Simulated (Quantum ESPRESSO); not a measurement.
# HRh: parallel and opposed starts, part 2 of 2

A self-consistent run ends on one state, which hangs on the start. Several orders of HRh are started in Quantum ESPRESSO and their energies compared.

Quantum ESPRESSO 7.5; PBEsol; plane waves with GBRV 1.5 PBEsol potentials, no spin-orbit coupling.

So far: The starting structure; Run 1, typed as ferro +; Run 2 (antiferro q=(0,1/2,1/2) +−).

## 4. Run 3, typed as antiferro q=(0,0,1/2) +−

The cell is doubled to 4 atoms to hold this order.

File pw.in:

```
&CONTROL
  calculation = 'scf'
  prefix = 'pwscf'
  outdir = './tmp'
  pseudo_dir = './pseudo'
  disk_io = 'nowf'
  tprnfor = .true.
  tstress = .true.
/
&SYSTEM
  ibrav = 0
  celldm(1) = 8
  nat = 4
  ntyp = 3
  ecutwfc = 40
  ecutrho = 280
  nbnd = 24
  occupations = 'smearing'
  smearing = 'fd'
  degauss = 0.00734986
  nspin = 2
  starting_magnetization(1) = 0
  starting_magnetization(2) = 0.0667
  starting_magnetization(3) = -0.0667
/
&ELECTRONS
  conv_thr = 8d-09
  electron_maxstep = 150
  mixing_beta = 0.3
/
ATOMIC_SPECIES
H       1.0080 h_pbesol_v1.4.uspp.F.UPF
Rh1   102.9055 rh_pbesol_v1.4.uspp.F.UPF
Rh2   102.9055 rh_pbesol_v1.4.uspp.F.UPF
CELL_PARAMETERS alat
   0.0000000000000    0.4753792397744    0.4753792397744
   0.4753792397744    0.0000000000000    0.4753792397744
   0.9507584795488    0.9507584795488    0.0000000000000
ATOMIC_POSITIONS crystal
H       0.5000000000    0.5000000000    0.2500000000
H       0.5000000000    0.5000000000    0.7500000000
Rh1     0.0000000000    0.0000000000    0.0000000000
Rh2     0.0000000000    0.0000000000    0.5000000000
K_POINTS automatic
12 12 6 0 0 0
```

Launch:

```sh
$ OMP_NUM_THREADS=1 mpirun -n 4 pw.x -nk 4 -in pw.in > pw.out
```

Output:

```text
     [... lines left out ...]
Program PWSCF v.7.5 starts
     [... lines left out ...]
     number of atoms/cell      =            4
     [... lines left out ...]
     number of electrons       =        32.00
     number of Kohn-Sham states=           24
     kinetic-energy cutoff     =      40.0000  Ry
     charge density cutoff     =     280.0000  Ry
     scf convergence threshold =      8.0E-09
     [... lines left out ...]
     12 Sym. Ops., with inversion, found
     [... lines left out ...]
     number of k points=    98  Fermi-Dirac smearing, width (Ry)=  0.0073
     [... lines left out ...]
     iteration # 12     ecut=    40.00 Ry     beta= 0.30
     [... lines left out ...]
     Magnetic moment per site  (integrated on atomic sphere of radius R)
     atom   1 (R=0.196)  charge=  1.3004  magn=  0.0000
     atom   2 (R=0.196)  charge=  1.3004  magn=  0.0000
     atom   3 (R=0.196)  charge= 10.8410  magn= -0.0001
     atom   4 (R=0.196)  charge= 10.8410  magn=  0.0001
     [... lines left out ...]
     the Fermi energy is    18.7666 ev
!    total energy              =    -344.62777008 Ry
     estimated scf accuracy    <          8.0E-10 Ry
     smearing contrib. (-TS)   =      -0.01000608 Ry
     [... lines left out ...]
     total magnetization       =    -0.00 Bohr mag/cell
     absolute magnetization    =     0.00 Bohr mag/cell
     convergence has been achieved in  12 iterations
     [... lines left out ...]
     Total force =     0.000000     Total SCF correction =     0.000001
     [... lines left out ...]
          total   stress  (Ry/bohr**3)                   (kbar)     P=      -75.81
     [... lines left out ...]
```

The job ended after 25 s (4 MPI ranks of Arm Neoverse V2, shared host; peak memory 0.39 GiB).

Spin moment in the atom's sphere by atom:

```tsv
atom	spin moment in the atom's sphere (μB)
H1	0.0000
H2	0.0000
Rh3	-0.0001
Rh4	0.0001
```

Read from the output:

- smearing term TS: 0.1361 eV
- pressure: -7.581 GPa
- magnetization: 0 μB
- absolute magnetization: 0 μB
- final state: non-magnetic

## 5. Start 4: no spin polarisation

File pw.in:

```
&CONTROL
  calculation = 'scf'
  prefix = 'pwscf'
  outdir = './tmp'
  pseudo_dir = './pseudo'
  disk_io = 'nowf'
  tprnfor = .true.
  tstress = .true.
/
&SYSTEM
  ibrav = 0
  celldm(1) = 8
  nat = 2
  ntyp = 2
  ecutwfc = 40
  ecutrho = 280
  nbnd = 14
  occupations = 'smearing'
  smearing = 'fd'
  degauss = 0.00734986
/
&ELECTRONS
  conv_thr = 4d-09
  electron_maxstep = 150
  mixing_beta = 0.3
/
ATOMIC_SPECIES
H       1.0080 h_pbesol_v1.4.uspp.F.UPF
Rh    102.9055 rh_pbesol_v1.4.uspp.F.UPF
CELL_PARAMETERS alat
   0.0000000000000    0.4753792397744    0.4753792397744
   0.4753792397744    0.0000000000000    0.4753792397744
   0.4753792397744    0.4753792397744    0.0000000000000
ATOMIC_POSITIONS crystal
H       0.5000000000    0.5000000000    0.5000000000
Rh      0.0000000000    0.0000000000    0.0000000000
K_POINTS automatic
12 12 12 0 0 0
```

Output:

```text
     [... lines left out ...]
Program PWSCF v.7.5 starts
     [... lines left out ...]
     number of atoms/cell      =            2
     [... lines left out ...]
     number of electrons       =        16.00
     number of Kohn-Sham states=           14
     kinetic-energy cutoff     =      40.0000  Ry
     charge density cutoff     =     280.0000  Ry
     scf convergence threshold =      4.0E-09
     [... lines left out ...]
     48 Sym. Ops., with inversion, found
     [... lines left out ...]
     number of k points=    72  Fermi-Dirac smearing, width (Ry)=  0.0073
     [... lines left out ...]
     iteration #  8     ecut=    40.00 Ry     beta= 0.30
     [... lines left out ...]
     the Fermi energy is    18.7667 ev
!    total energy              =    -172.31388608 Ry
     estimated scf accuracy    <          8.1E-11 Ry
     smearing contrib. (-TS)   =      -0.00500304 Ry
     [... lines left out ...]
     convergence has been achieved in   8 iterations
     [... lines left out ...]
     Total force =     0.000000     Total SCF correction =     0.000000
     [... lines left out ...]
          total   stress  (Ry/bohr**3)                   (kbar)     P=      -75.87
     [... lines left out ...]
```

It took 2.7 s on 4 MPI ranks; peak memory 0.23 GiB.

This step gave:

| Property | Result |
| --- | --- |
| smearing term TS | 0.06807 eV |
| pressure | -7.587 GPa |
| final state | non-magnetic (no spin polarisation) |

## 6. Energies of the orders

An order is kept where moments of 0.15 μB or more survive with the typed signs; meshes match where a doubled cell samples the same k points as the first cell.

Orders:

```tsv
start	final state	typed order kept	energy over the lowest (meV a seeded atom)	largest site moment (μB)	net moment (μB a cell of the first run)	mesh matched	CPU time (s)
ferro +	non-magnetic	no	0.01423	0.001114	0.001311	yes	22.43
antiferro q=(0,1/2,1/2) +-	non-magnetic	no	0.01416	0	0	yes	129.7
antiferro q=(0,0,1/2) +-	non-magnetic	no	0.01417	0	0	yes	98.16
no spin polarisation	non-magnetic	-	0	0	0	yes	10.26
```

## 7. Summary of results

| Property | Result |
| --- | --- |
| lowest state found | non-magnetic (from ferro +, antiferro q=(0,1/2,1/2) +-, antiferro q=(0,0,1/2) +- and no spin polarisation) |
| largest site moment | 0 μB |

The lowest state carries no moment, and no start kept one. Only these 4 starts were compared; other wavevectors, canted and longer-period orders were not. Energies are free energies at an electronic temperature of 1160 K, which lowers moments and differences where the moments are itinerant.

[Logs and program files are shortened in this print: banners, set-up blocks, solver, clock and traceback lines can be left out without a mark of their own.]

[Logs are printed without paths, hosts, clocks, repeated set-up lines and the standing remarks that a program may print on its own settings, such as how far it seeks lower states.]

[Hosts, paths, dates, database ids (printed as entryN), source tags and the programs' standing remarks are cut or masked in the printed files.]

[Where a cell is said to come from a database of computed structures, the database is the Materials Project.]
